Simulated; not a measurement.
# Bands by layer and vacuum level of monolayer H-MoTe2

How far below the vacuum do the levels of monolayer H-MoTe2 lie, and where along the normal do they sit?

From the literature, measured:
- Band energy, valence band maximum at K minus valence band top at Gamma: 0.615 eV (ARPES (He I, 21.2 eV); pristine exfoliated monolayer, measured at 30-40 K). “Direct Measurement of the Electronic Structure and band gap nature of atomic-layer-thick 2H-MoTe2”, 2020, arxiv:2001.05894.
- Spin–orbit splitting, valence band spin splitting at K: 212 meV (ARPES, Gaussian fit of EDC; pristine exfoliated monolayer, measured at 30-40 K). “Direct Measurement of the Electronic Structure and band gap nature of atomic-layer-thick 2H-MoTe2”, 2020, arxiv:2001.05894.

Program: an electronic-structure code. Level of theory: DFT, PBE, plane-wave PAW, default files, scalar-relativistic, in the first sound run; inputs show where later runs differ. Results are calculated unless marked as measured.

Most raw output is cut from this account.

## Step 1: The starting structure

The structure is hexagonal, space group P6_3/mmc (No. 194). The conventional cell has a = 3.518 Å, b = 3.518 Å, c = 13.974 Å, α = 90.00°, β = 90.00°, γ = 120.00°. Nearest to Te lie 3 Mo at 2.72 Å. Nearest to Mo lie 6 Te at 2.72 Å. Farther neighbours and most contacts between anions are not listed.

## Step 2: The crystal that the slab is cut from

The crystal itself, as given and without relaxation, is the reference for what the surface changes.

input.yaml

```yaml
crystal:
  lattice:
    - [3.5182, 0.0, 0.0]
    - [-1.7591, 3.0468505756, 0.0]
    - [0.0, 0.0, 13.9736]
  atoms:
    - { symbol: Te, position: [0.6666666667, 0.3333333333, 0.379] }
    - { symbol: Te, position: [0.3333333333, 0.6666666667, 0.879] }
    - { symbol: Te, position: [0.6666666667, 0.3333333333, 0.121] }
    - { symbol: Te, position: [0.3333333333, 0.6666666667, 0.621] }
    - { symbol: Mo, position: [0.6666666667, 0.3333333333, 0.75] }
    - { symbol: Mo, position: [0.3333333333, 0.6666666667, 0.25] }
kpoints:
  mp_grid: { grid: [12, 12, 2] }
scf:
  occupations: { method: fermi_dirac, width: 0.02 }
  n_extra_bands: 12
hamiltonian:
  xc: pbe
  pseudopotentials: { kind: paw }
output:
  forces: true
  stress: true
  efg: { contact_densities: true }
  dos:
    projected: true
    de: 0.05
    e_range: [-30, 12]
    nscf_kmesh: { grid: [12, 12, 4] }
```

On the command line:

```
$ dft run input.yaml --threads 2 --pin off --max-ram 4096MiB --backend cpu --events-out ev --progress --plain --runs-dir out
```

It took 18 s on 2 threads of Arm Neoverse V2, shared host; peak memory 0.61 GiB; 35 s of CPU time.

Numbers from this step:

```
free energy                                    : -37833.3946 eV
Fermi energy                                   : 12.83 eV
symmetry operations                            : 24
pressure                                       : 2.929 GPa
gap on the k-mesh                              : 0.7600 eV
zero of energy                                 : valence-band maximum
share of occupied states in no projected shell : 0.0109 of the occupied states in the window
```

Recipe: projected DOS times atomic cross section and asymmetry factor (unpolarised light, 60° from the beam), occupied states only, Fermi edge at 300 K, a Lorentzian width of 0.2 eV growing by 0.08 eV per eV of binding energy, and a resolution of 0.15 eV. Curves are cut 10 eV under the photon energy, above any shell that the free atom's threshold puts out of reach, or at the lower edge of the window: 11.2 eV at 21.2 eV, 14.5 eV at 100 eV, 14.5 eV at 150 eV, 14.5 eV at 1486.7 eV and 14.5 eV at 8047.8 eV. Matrix elements of the solid and inelastic losses aren't modelled, nor non-dipole terms, which matter above 3 keV.

Share of each shell in the spectrum's area (%), by photon energy:

```csv
shell,21.2 eV,100 eV,150 eV,1486.7 eV,8047.8 eV
Te 5s,0.2,37.1,22.1,23.9,48.0
Te 5p,30.4,35.6,22.3,39.4,44.8
Mo 5s,0.0,2.0,1.1,1.0,1.7
Mo 4d,69.3,24.5,54.3,35.3,5.2
```

Cross sections used, in Mb an electron:

```csv
shell,21.2 eV,100 eV,150 eV,1486.7 eV,8047.8 eV
Te 5s,0.034,0.042,0.027,8.4e-4,3.3e-5
Te 5p,1.4,0.020,0.013,6.2e-4,1.4e-5
Mo 5s,0.022,0.014,0.0084,2.2e-4,7.6e-6
Mo 4d,5.0,0.021,0.047,8.4e-4,2.5e-6
```

## Step 3: Relaxation

System of this step: Te2Mo. The cell holds 3 atoms: 2 Te and 1 Mo. Cell: a = 3.518 Å, b = 3.518 Å, c = 18.605 Å, α = 90.0°, β = 90.0°, γ = 120.0°. It derives from Te2Mo. How the cell was made: sheets cut from a layered crystal; 1 sheet. Regions: L1, 1 atom (1 Te); L2, 1 atom (1 Mo); L3, 1 atom (1 Te). Vacuum lies along c.

The cut or typed positions aren't at rest, and spectra shift with geometry, so the relaxation comes first. A dispersion term is on.

input.yaml

```yaml
crystal:
  lattice:
    - [3.5182, 0.0, 0.0]
    - [-1.7591, 3.046850576, 0.0]
    - [0.0, 0.0, 18.6051888]
  atoms:
    - { symbol: Te, position: [0.666666667, 0.333333333, 0.596886649] }
    - { symbol: Mo, position: [0.333333333, 0.666666667, 0.5] }
    - { symbol: Te, position: [0.666666667, 0.333333333, 0.403113351] }
kpoints:
  mp_grid: { grid: [6, 6, 1] }
scf:
  occupations: { method: fermi_dirac, width: 0.02 }
  n_extra_bands: 8
hamiltonian:
  xc: pbe
  pseudopotentials: { kind: paw }
  dispersion: d3bj
output:
  forces: true
  write_potential: true
  volumetric_format: []
relax:
  f_tol: 0.03
  max_steps: 45
```

Wall time 4.1 s (2 threads); peak memory 0.41 GiB.

Step by step:

```csv
step,energy less that of the first step (eV),largest force component (eV/Å)
1,0.0000,0.1279
2,0.0076,0.3389
3,-0.0012,0.0044
```

Relaxation step 2 was tried and not accepted.

The run keeps the 12 symmetry operations that it works with, so distortions that break them were not tested.

Final coordinates:

```xyz
3
Lattice="3.5182 0.0000 0.0000 -1.7591 3.0469 0.0000 0.0000 0.0000 18.6052" Properties=species:S:1:pos:R:3
Te    1.7591    1.0156   11.1147
Mo    0.0000    2.0312    9.3026
Te    1.7591    1.0156    7.4905
```

A gap read on the k-mesh alone can miss the band edges.

Numbers from this step:

- free energy: -18917.9155 eV
- Fermi energy: 2.187 eV
- symmetry operations: 12
- gap on the k-mesh: 1.153 eV
- ionisation potential, upper face: 4.840 eV
- upper vacuum level less the lowest empty level (Kohn–Sham affinity): 3.688 eV
- ionisation potential, lower face: 4.840 eV

The relaxation ends 0.4 meV an atom lower, with a largest force component of 0.0044 eV/Å.

## Step 4: Bands by layer

The main run: bands along the zone's path, the projected DOS and the planar potential.

input.yaml

```yaml
crystal:
  lattice:
    - [3.5182000002, 0.0, 0.0]
    - [-1.7591000001, 3.0468505758, 0.0]
    - [0.0, 0.0, 18.6051888]
  atoms:
    - { symbol: Te, position: [0.6666666667, 0.3333333333, 0.5973985551] }
    - { symbol: Mo, position: [0.3333333333, 0.6666666667, 0.5] }
    - { symbol: Te, position: [0.6666666667, 0.3333333333, 0.4026014449] }
kpoints:
  mp_grid: { grid: [12, 12, 1] }
scf:
  occupations: { method: fermi_dirac, width: 0.02 }
  n_extra_bands: 8
hamiltonian:
  xc: pbe
  pseudopotentials: { kind: paw }
output:
  forces: true
  write_potential: true
  volumetric_format: []
  efg: { contact_densities: true }
  dos:
    projected: true
    de: 0.05
    e_range: [-30, 12]
    method: { smearing: { sigma: 0.12, scheme: gaussian } }
  eigenstates:
    kpoints:
      - [0.33333333, 0.33333333, 0.0]
      - [0.31666667, 0.31666667, 0.0]
      - [0.3, 0.3, 0.0]
      - [0.28333333, 0.28333333, 0.0]
      - [0.26666667, 0.26666667, 0.0]
      - [0.25, 0.25, 0.0]
      # [... 40 more points ...]
      - [0.36666667, 0.26666667, 0.0]
      - [0.35, 0.3, 0.0]
    e_range: [-8.0, 6.0]
    unfold:
      supercell_matrix: [[1, 0, 0], [0, 1, 0], [0, 0, 1]]
      layers:
        axis: 3
        edges: [0.18812, 0.427335, 0.451557, 0.548443, 0.572665, 0.81188]
```

Wall time 16 s (2 threads); peak memory 0.54 GiB; 32 s of CPU time.

This step gave:

```
free energy                                                         : -18916.7206 eV
Fermi energy                                                        : 2.186 eV
gap on the k-mesh                                                   : 1.155 eV
ionisation potential, upper face                                    : 4.842 eV
upper vacuum level less the lowest empty level (Kohn–Sham affinity) : 3.687 eV
ionisation potential, lower face                                    : 4.842 eV
```

A(k,E), total over k along the path and E. Zero: valence-band maximum.

Values in eV⁻¹, 12 rows by 16 columns, each cell a mean:
```
0.96 0.96 0.80 0.71 0.67 0.94 2.02 1.39 0.72 0.86 0.93 1.25 2.00 1.64 1.21 0.97
0.71 0.21 0.34 0.45 1.02 2.95 2.94 3.30 1.88 0.64 0.90 1.04 0.95 1.23 0.44 0.75
1.37 2.10 1.98 2.06 2.30 0.74 0.13 0.24 1.64 2.20 1.60 1.51 1.40 1.48 1.87 1.33
1.01 0.80 0.96 0.89 0.24 0.10 0.08 0.09 0.13 0.45 0.65 0.56 0.66 0.61 0.81 1.01
0.97 0.90 0.65 0.35 0.33 0.40 0.42 0.41 0.32 0.20 0.26 0.75 0.97 0.94 0.94 0.97
0.17 0.41 1.32 2.12 2.64 2.84 2.80 2.79 3.11 2.84 2.14 1.38 1.15 0.81 0.22 0.16
1.00 0.90 0.97 1.08 1.59 2.57 2.72 2.70 1.75 1.10 1.64 1.77 1.67 1.62 1.40 1.00
1.94 2.60 1.90 2.07 1.48 0.24 0.13 0.15 0.86 1.68 0.47 0.55 0.80 1.30 2.11 1.94
1.27 0.87 1.58 1.28 0.28 0.08 0.06 0.07 0.13 0.79 1.94 1.16 0.62 0.54 0.57 1.24
1.74 1.43 0.70 0.25 0.79 0.92 0.89 0.90 0.89 0.53 0.69 1.24 1.06 1.21 1.74 1.76
0.07 0.07 0.05 0.03 0.04 0.07 0.11 0.09 0.05 0.04 0.05 0.29 0.85 0.71 0.17 0.07
0.03 0.02 0.02 0.02 0.02 0.02 0.02 0.02 0.02 0.02 0.02 0.03 0.04 0.04 0.03 0.03
```
Columns: k along the path (Å⁻¹) from 0 to 2.82; rows upwards: E (eV) from -7.12 to 4.31.

A(k,E), top over k along the path and E. Zero: valence-band maximum.

Values in eV⁻¹, 12 rows by 16 columns, each cell a mean:
```
0.14 0.16 0.17 0.18 0.19 0.28 0.63 0.42 0.21 0.24 0.25 0.33 0.50 0.37 0.22 0.14
0.08 0.03 0.07 0.11 0.28 0.89 0.92 1.02 0.55 0.16 0.18 0.21 0.19 0.28 0.08 0.08
0.24 0.29 0.28 0.38 0.55 0.20 0.04 0.07 0.42 0.49 0.29 0.17 0.11 0.11 0.26 0.24
0.05 0.08 0.15 0.19 0.06 0.02 0.02 0.02 0.03 0.09 0.11 0.07 0.05 0.04 0.05 0.05
0.09 0.09 0.08 0.06 0.07 0.07 0.06 0.06 0.06 0.04 0.05 0.18 0.26 0.17 0.11 0.09
0.03 0.09 0.33 0.46 0.48 0.42 0.33 0.37 0.52 0.54 0.36 0.22 0.20 0.18 0.05 0.03
0.25 0.25 0.24 0.22 0.27 0.38 0.41 0.40 0.27 0.18 0.36 0.40 0.38 0.41 0.38 0.25
0.59 0.72 0.47 0.47 0.28 0.04 0.02 0.03 0.16 0.36 0.11 0.12 0.16 0.27 0.56 0.59
0.36 0.24 0.41 0.28 0.06 0.02 0.01 0.01 0.03 0.17 0.50 0.31 0.14 0.12 0.14 0.35
0.48 0.39 0.17 0.05 0.17 0.20 0.19 0.20 0.19 0.11 0.16 0.37 0.36 0.39 0.52 0.49
0.02 0.02 0.01 0.01 0.01 0.01 0.02 0.02 0.01 0.01 0.01 0.08 0.25 0.21 0.05 0.02
0.01 0.01 0.00 0.00 0.00 0.00 0.00 0.00 0.00 0.00 0.00 0.01 0.01 0.01 0.01 0.01
```
Columns: k along the path (Å⁻¹) from 0 to 2.82; rows upwards: E (eV) from -7.12 to 4.31.

A(k,E), middle over k along the path and E. Zero: valence-band maximum.

Ten even steps from '_' (0.01 eV⁻¹) to '@' (2.54 eV⁻¹), each cell a mean:
```
----::______________________________________::::::::::::----
____..::::::::::....__..::::........::::::::--====--::..____
__________________::--==--====::..______::::::..::::________
==--..__________::----______::--::::::--..________..----====
--==####******++==::__________..==------::..::----==++++----
::--==++++==----..________________::--==**######**++++==--::
--::..__......________________________________________..::--
..________________________________________________________..
======::....______________________________......::----======
______::::--======++**##%%##**++==--====--------..__________
________......--==++++======++**##**++==--::....::..________
::::....__::::..----##@@@@@@##--::----::::::::::::::::::::::
________......::::++--......--++::____..::::::::::....______
::::::--::::::----..____________----______________..::::::::
..::::::::----..__________________..--....::::--------::....
....____......______________________..::::______________....
::......::::::::::______________..::::::....__________....::
........________..::::::::::::::..______....________........
____________________________________________........________
____________________________________________________________
____________________________________________________________
____________________________________________________________
```
Columns: k along the path (Å⁻¹) from 0 to 2.82; rows upwards: E (eV) from -7.12 to 4.31.

Peaks of A(k,E) at the labelled points: for each region the eleven nearest the zero at most, each over 6 % of that point's highest, and the highest may be left out; weight and spread sum the levels within three half widths or 0.3 eV, so near peaks share levels. Peaks of the spectral function, the first 40 of 82 rows:

```csv
point,weight on,E (eV),A (1/eV),weight near the peak,rms spread of levels (eV)
K,total,-4.52,4.411,2,0.072
K,total,-4.42,4.441,2,0.072
K,total,-3.84,3.431,1,0
K,total,-2.96,5.769,2,0.035
K,total,-1.78,3.254,1,0
K,total,0,3.246,1,0
K,total,1.16,3.305,1,0
K,total,1.84,3.333,1,0
K,total,2.58,3.29,1,0
K,total,4.12,3.261,1,0
K,top,-4.42,1.295,0.557,0.072
K,top,-3.84,0.983,0.286,0
K,top,-2.98,1.805,0.622,0.034
K,top,-1.78,0.798,0.245,0
K,top,0,0.273,0.082,0
K,top,1.16,0.125,0.032,0
K,top,1.84,0.723,0.223,0
K,top,2.58,0.326,0.096,0
K,top,4.12,0.455,0.137,0
K,middle,-4.54,1.13,0.448,0.068
K,middle,-3.84,0.834,0.243,0
K,middle,-2.92,1.667,0.538,0.023
K,middle,-1.78,1.273,0.392,0
K,middle,0,2.569,0.796,0
K,middle,1.16,2.702,0.827,0
K,middle,1.84,1.74,0.512,0
K,middle,2.58,2.366,0.725,0
K,middle,4.12,1.858,0.572,0
Γ,total,-5.02,3.187,1,0
Γ,total,-1.8,4.636,3,0.095
Γ,total,-1.62,7.143,3,0.095
Γ,total,-0.84,6.821,2,0
Γ,total,-0.54,3.914,3,0.142
Γ,total,3.16,7.187,4,0.138
Γ,total,3.42,7.182,4,0.138
Γ,total,4.12,3.609,1,0
Γ,top,-5.02,0.695,0.218,0
Γ,top,-1.82,1.104,0.454,0.092
Γ,top,-0.84,0.685,0.194,0
Γ,top,-0.54,0.571,0.349,0.15
```

The DOS has structure finer than the step of the table below, so its rows give means over 1 eV, whole bins alone (the curve runs from -14.4 to 6.00 eV). Peaks (eV: height): total -3.3: 5.37, 1.4: 4.72, 1.8: 4.72, 3.5: 5.04; Te 5p -4.4: 2.46, -3.3: 3.26, -1.2: 2.60, 3.5: 2.71; Mo 4d -1.3: 2.25, -0.6: 2.40, 1.5: 3.23, 1.8: 3.26; Te 5s -11.5: 1.41, -10.6: 2.93, -10.4: 2.88; Mo 5s -12.0: 0.221, -3.4: 0.219, 4.3: 0.465, 4.9: 0.511.

* holds the states left over by the projection beside any projected weight of its own. DOS against E, zero at the valence-band maximum; means over each step; values in states/eV/cell:

```csv
E (eV),total,Te 5p,Mo 4d,Te 5s,Mo 5s,Mo 5p*,Te 4d
-13,0.0840,0.00132,4.3e-4,0.0513,0.0309,5.7e-5,2.5e-6
-12,0.776,0.0363,0.0124,0.564,0.159,0.00426,5.5e-5
-11,2.12,0.107,0.148,1.75,0.0958,0.0158,2.2e-4
-10,1.02,0.0164,0.135,0.864,0.00402,0.00396,8.9e-5
-9,0,0,0,0,0,0,0
-8,0,0,0,0,0,0,0
-7,0,0,0,0,0,0,0
-6,0.0180,0.0133,0.00227,3.2e-4,0.00183,2.1e-4,3.9e-6
-5,1.55,1.08,0.305,0.0447,0.102,0.0203,6.5e-4
-4,1.86,1.25,0.491,0.0551,0.0389,0.0268,7.8e-4
-3,3.10,1.91,0.905,0.149,0.0798,0.0513,0.00150
-2,2.79,1.52,1.15,0.0656,0.0135,0.0366,0.00139
-1,3.48,1.69,1.64,0.0505,0.0192,0.0788,0.00161
0,1.21,0.446,0.721,0.00454,0.0140,0.0230,2.9e-4
1,1.20,0.322,0.811,0.0109,0.0202,0.0334,3.7e-4
2,3.75,1.27,2.19,0.0913,0.0466,0.148,0.00152
3,1.84,1.03,0.654,0.0538,0.00211,0.102,6.4e-4
4,1.69,0.643,0.512,0.0581,0.156,0.318,5.3e-4
5,1.74,0.0845,0.0412,0.0179,0.260,1.34,3.1e-4
```

This run's widths, added to any smearing of the DOS itself: Gaussian 0.6 eV, Lorentzian 0.1 eV plus 0.03 an eV of depth. The intensity by binding energy, zero at the valence-band maximum; values in % of the maximum within 13 eV:

```csv
binding energy (eV),21.2 eV,60 eV,150 eV,1486.7 eV,9251.7 eV
-1.0,1.65,1.68,1.69,1.62,0.843
-0.5,5.42,5.45,5.38,4.81,2.01
0.0,41.5,41.5,40.6,35.4,13.3
0.5,96.3,96.3,94.5,84.5,34.1
1.0,97.4,97.2,96.6,93.4,45.6
1.5,96.2,96.0,96.7,97.7,53.1
2.0,76.4,76.4,76.6,77.3,41.6
2.5,72.1,72.1,72.5,74.0,40.7
3.0,66.7,67.3,69.9,77.5,51.1
3.5,52.5,53.5,56.6,64.7,45.9
4.0,41.7,41.6,43.3,49.9,33.8
4.5,52.4,52.1,54.4,63.9,44.0
5.0,28.6,28.6,30.4,37.0,27.2
5.5,9.78,9.85,10.6,13.3,10.3
6.0,2.68,2.82,3.11,3.73,3.00
6.5,1.28,1.47,1.69,1.95,1.73
7.0,0.874,1.12,1.36,1.54,1.55
7.5,0.687,1.01,1.32,1.47,1.67
8.0,0.607,1.06,1.49,1.64,2.06
8.5,0.618,1.32,1.96,2.15,2.92
9.0,0.796,2.04,3.17,3.45,4.95
9.5,1.69,4.84,7.70,8.32,12.3
10.0,6.15,18.2,29.1,31.4,46.7
10.5,11.1,36.0,58.8,64.0,96.8
11.0,7.19,30.5,51.1,56.7,87.5
11.5,-,19.6,33.9,38.2,60.2
12.0,-,10.8,19.2,21.7,34.7
12.5,-,5.72,10.2,11.5,18.4
13.0,-,2.38,4.17,4.69,7.42
13.5,-,1.09,1.84,2.06,3.18
14.0,-,0.685,1.13,1.26,1.90
```

Maxima picked by a test of local sharpness, so broad peaks and shoulders can be missing; peaks within 0.45 eV of a curve's cut are left out. Valence peaks, by row:

```csv
photon energy (eV),binding energy (eV),height (% of the maximum within 13 eV),main shell,its share (%)
21.2,10.52,11.07,Mo 4d,86.63
21.2,4.423,53.32,Mo 4d,56.78
21.2,1.273,99.95,Mo 4d,73.38
21.2,0.6726,100,Mo 4d,80.96
60,10.62,36.62,Te 5s,70.09
60,4.423,52.97,Mo 4d,57.71
60,1.273,99.69,Mo 4d,74.29
60,0.6726,100,Mo 4d,81.75
150,10.62,60.19,Te 5s,82.16
150,4.423,55.21,Mo 4d,52.67
150,1.323,100,Mo 4d,70.11
150,0.6726,98.39,Mo 4d,79.03
1487,10.62,65.78,Te 5s,86.47
1487,4.423,64.44,Te 5p,63.24
1487,3.123,77.97,Te 5p,57.36
1487,1.373,100,Mo 4d,48.66
9252,10.62,100,Te 5s,96.79
9252,4.473,44.17,Te 5p,83.61
9252,3.223,53.44,Te 5p,75.28
9252,1.423,53.55,Te 5p,81.01
```

From the valence-band maximum. The planar mean, electrostatic potential by z:

z (Å), planar mean, electrostatic potential (eV) and a bar from the least value:
```
        0        4.8 ##############################
        1        4.8 ##############################
        2        4.8 ##############################
        3        4.8 ##############################
        4        4.8 ##############################
        5        4.8 ##############################
        6        3.8 ############################
        7       -3.1 ################
        8       -4.0 ##############
        9      -12.0 
       10       -6.0 ###########
       11       -0.1 #####################
       12       -0.9 ####################
       13        4.5 #############################
       14        4.8 ##############################
       15        4.8 ##############################
       16        4.8 ##############################
       17        4.8 ##############################
       18        4.8 ##############################
```

(Part 1 of 2 ends here.)

[Logs are printed without paths, hosts, clocks, repeated set-up lines and the standing remarks that a program may print on its own settings, such as how far it seeks lower states.]

[Hosts, paths, dates, database ids (printed as entryN), source tags and the programs' standing remarks are cut or masked in the printed files.]

[Maps of the electrostatic potential energy from the program leave out the sawtooth potential of an applied field or a dipole correction, so their vacuum need not be flat; work functions include it.]
